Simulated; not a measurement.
## BaTiO3 (R3m): the G0W0 gap against the k mesh

Wanted: mesh convergence of the gap correction in BaTiO3 (R3m).

Method: G0W0 on LDA, plane waves, PAW; PAW set soft_1.

This is a report of a sequence of runs, with most program output left out.

## 1. The starting structure

It takes space group R3m (No. 160, trigonal). The conventional cell has a = 5.655 Å, b = 5.655 Å, c = 6.955 Å, α = 90.00°, β = 90.00°, γ = 120.00°. Nearest to Ba lie 12 O at 2.79 to 2.89 Å. Ti has 6 O at 1.87 to 2.14 Å nearest. Nearest to O lie 2 Ti at 1.87 to 2.14 Å and 4 Ba at 2.79 to 2.89 Å. Farther neighbours and most contacts between anions are not listed.

As a file:

```cif
data_structure
_symmetry_space_group_name_H-M 'P 1'
_symmetry_Int_Tables_number 1
_cell_length_a 4.0042
_cell_length_b 4.0042
_cell_length_c 4.0042
_cell_angle_alpha 89.837
_cell_angle_beta 89.837
_cell_angle_gamma 89.837
_cell_volume 64.20
loop_
_atom_site_label
_atom_site_type_symbol
_atom_site_fract_x
_atom_site_fract_y
_atom_site_fract_z
_atom_site_occupancy
Ba1 Ba 0.00000 0.00000 0.00000 1
Ti2 Ti 0.48450 0.48450 0.48450 1
O3 O 0.50860 0.50860 0.01750 1
O4 O 0.01750 0.50860 0.50860 1
O5 O 0.50860 0.01750 0.50860 1
```

The cell and positions come from the Crystallography Open Database and are kept as given unless a step says otherwise. Spin-orbit coupling is left out unless a step names it.

## 2. The 2×2×2 mesh

Now the one-shot GW correction: screening in the RPA, then the self-energy of the levels asked for. This step takes PAW set soft_1 files.

File input.yaml:

```yaml
crystal:
  lattice:
    - [2.8273666084, 1.6323808724, 2.3183934932]
    - [-2.8273666084, 1.6323808724, 2.3183934932]
    - [0.0, -3.2647617449, 2.3183934932]
  atoms:
    - { symbol: Ba, position: [0.0, 0.0, 0.0] }
    - { symbol: Ti, position: [0.4845, 0.4845, 0.4845] }
    - { symbol: O, position: [0.5086, 0.5086, 0.0175] }
    - { symbol: O, position: [0.0175, 0.5086, 0.5086] }
    - { symbol: O, position: [0.5086, 0.0175, 0.5086] }
kpoints:
  mp_grid: { grid: [2, 2, 2] }
hamiltonian:
  xc: lda
  pseudopotentials: { kind: paw, paw: { folder: soft_1 }, xc_functional: pbe }
scf:
  occupations: { method: fixed }
gw:
  n_empty_bands: 145
  ecut_chi: 100
  qp_bands: [v2, c2]
  qp_kpoints: band_edges
  screening: { model: contour_deformation }
```

Command:

```
$ dft run input.yaml --threads 3 --pin off --max-ram 92160MiB --backend cuda --events-out ev --progress --plain --runs-dir out --devices 1 --max-vram 13GiB
```

Wall time 6.2 s (1 × NVIDIA H100 80GB HBM3 (shared by 6 runs) with 3 threads of AMD EPYC 7R13 (Zen 3), shared host); peak memory 1 GiB.

Numbers from this step:

```yaml
bands_summed: 165
rpa_eps_infinity_on_this_mesh_eigenvalues: 6.830, 7.446, 7.446
plane_waves_in_the_screening_matrix: 147
q_points_in_the_mesh: 8
g0w0_gap_on_the_mesh: 3.884 eV
k_of_the_valence_top: -0.5, -0.5, -0.5
k_of_the_conduction_bottom: 0, 0, 0
starting_gap_on_the_mesh: 2.243 eV
z_at_the_valence_top: 0.7196
z_at_the_conduction_bottom: 0.7348
least_direct_g0w0_gap_on_the_computed_points: 4.224 eV
```

The gap on the mesh goes from 2.24 eV to 3.88 eV, a correction of +1.64 eV. Between the two edge states, bare exchange in place of the xc potential would open the gap by 12.87 eV, and correlation takes back 11.23 eV.

## 3. The 4×4×4 mesh

Only the mesh changes. It samples the long-range screening, which converges on its own terms.

input.yaml: that of step 2 with these lines changed.

```diff
@@ -12,3 +12,3 @@
 kpoints:
-  mp_grid: { grid: [2, 2, 2] }
+  mp_grid: { grid: [4, 4, 4] }
 hamiltonian:
```

The job ended after 15 s (1 × NVIDIA H100 80GB HBM3 (shared by 6 runs) with 3 threads; peak memory 1.1 GiB; 17 s of CPU time).

Numbers from this step:

```yaml
bands_summed: 165
rpa_eps_infinity_on_this_mesh_eigenvalues: 5.436, 5.918, 5.918
plane_waves_in_the_screening_matrix: 147
q_points_in_the_mesh: 64
g0w0_gap_on_the_mesh: 4.093 eV
k_of_the_valence_top: -0.5, -0.5, -0.5
k_of_the_conduction_bottom: 0, 0, 0
starting_gap_on_the_mesh: 2.354 eV
z_at_the_valence_top: 0.7264
z_at_the_conduction_bottom: 0.7446
least_direct_g0w0_gap_on_the_computed_points: 4.392 eV
```

Against the run with 2×2×2 mesh, 145 empty bands, screening to 100 eV, PAW set soft_1 files, the gap moves by +0.21 eV, while the start moved by +0.11 eV.

## 4. The 6×6×6 mesh

input.yaml: that of step 3 with these lines changed.

```diff
@@ -12,3 +12,3 @@
 kpoints:
-  mp_grid: { grid: [4, 4, 4] }
+  mp_grid: { grid: [6, 6, 6] }
 hamiltonian:
```

The job ended after 47 s (1 × NVIDIA H100 80GB HBM3 (shared by 6 runs) with 3 threads; peak memory 1.3 GiB).

Numbers from this step:

| Quantity | Value |
| --- | --- |
| bands summed | 165 |
| RPA ε∞ on this mesh (eigenvalues) | 5.426, 5.919, 5.919 |
| plane waves in the screening matrix | 147 |
| G0W0 gap on the mesh | 4.090 eV |
| k of the valence top | -0.5, -0.5, -0.5 |
| k of the conduction bottom | 0, 0, 0 |
| starting gap on the mesh | 2.355 eV |
| least direct G0W0 gap on the computed points | 4.386 eV |

Against the run with 4×4×4 mesh, 145 empty bands, screening to 100 eV, PAW set soft_1 files, the gap moves by −0.003 eV.

## 5. The meshes together

Times are wall times on 1 × NVIDIA H100 80GB HBM3 (shared by 6 runs) with 3 threads of AMD EPYC 7R13 (Zen 3), shared host, good to a factor of about two.

```
 mesh  points  irreducible  start (eV)  G0W0 (eV)  shift (eV)  RPA ε∞ (mean)   time
2×2×2       8            4       2.243      3.884      +1.640           7.24  6.2 s
4×4×4      64           13       2.354      4.093      +1.738           5.76   15 s
6×6×6     216           32       2.355      4.090      +1.735           5.75   47 s
```

## 6. What came out

- 2×2×2: 3.884 eV (shift +1.640)
- 4×4×4: 4.093 eV (shift +1.738)
- 6×6×6: 4.090 eV (shift +1.735)
- settings: LDA start, 145 empty bands, 100 eV

The shift is +1.64 eV on 2×2×2 and +1.73 eV on 6×6×6; the last step moves it by −0.003 eV. The RPA ε∞ (mean) ranges from 5.75 to 7.24 and ends at 5.75; the coarsest mesh overstates it. The starting gap changes too, by 0.11 eV, since the meshes hold different points and converge the density differently. From 8 to 216 points the time grows 7.7-fold. Bands and cutoff are modest here, so the values stand off the basis limit. The many-body steps are scalar-relativistic: spin-orbit coupling is not in them.

[Paths, hosts, dates, memory and timing lines, banners, echoed tables and standing remarks are left out of the program output.]

[Logs are printed without paths, hosts, clocks, repeated set-up lines and the standing remarks that a program may print on its own settings, such as how far it seeks lower states.]

[Runs of the session that timed out or met a known fault of the program may be left out.]

[Cells called generated may have been cut or substituted from an entry of the Crystallography Open Database or the Materials Project.]

[Hosts, paths, dates, database ids (printed as entryN), source tags and the programs' standing remarks are cut or masked in the printed files.]
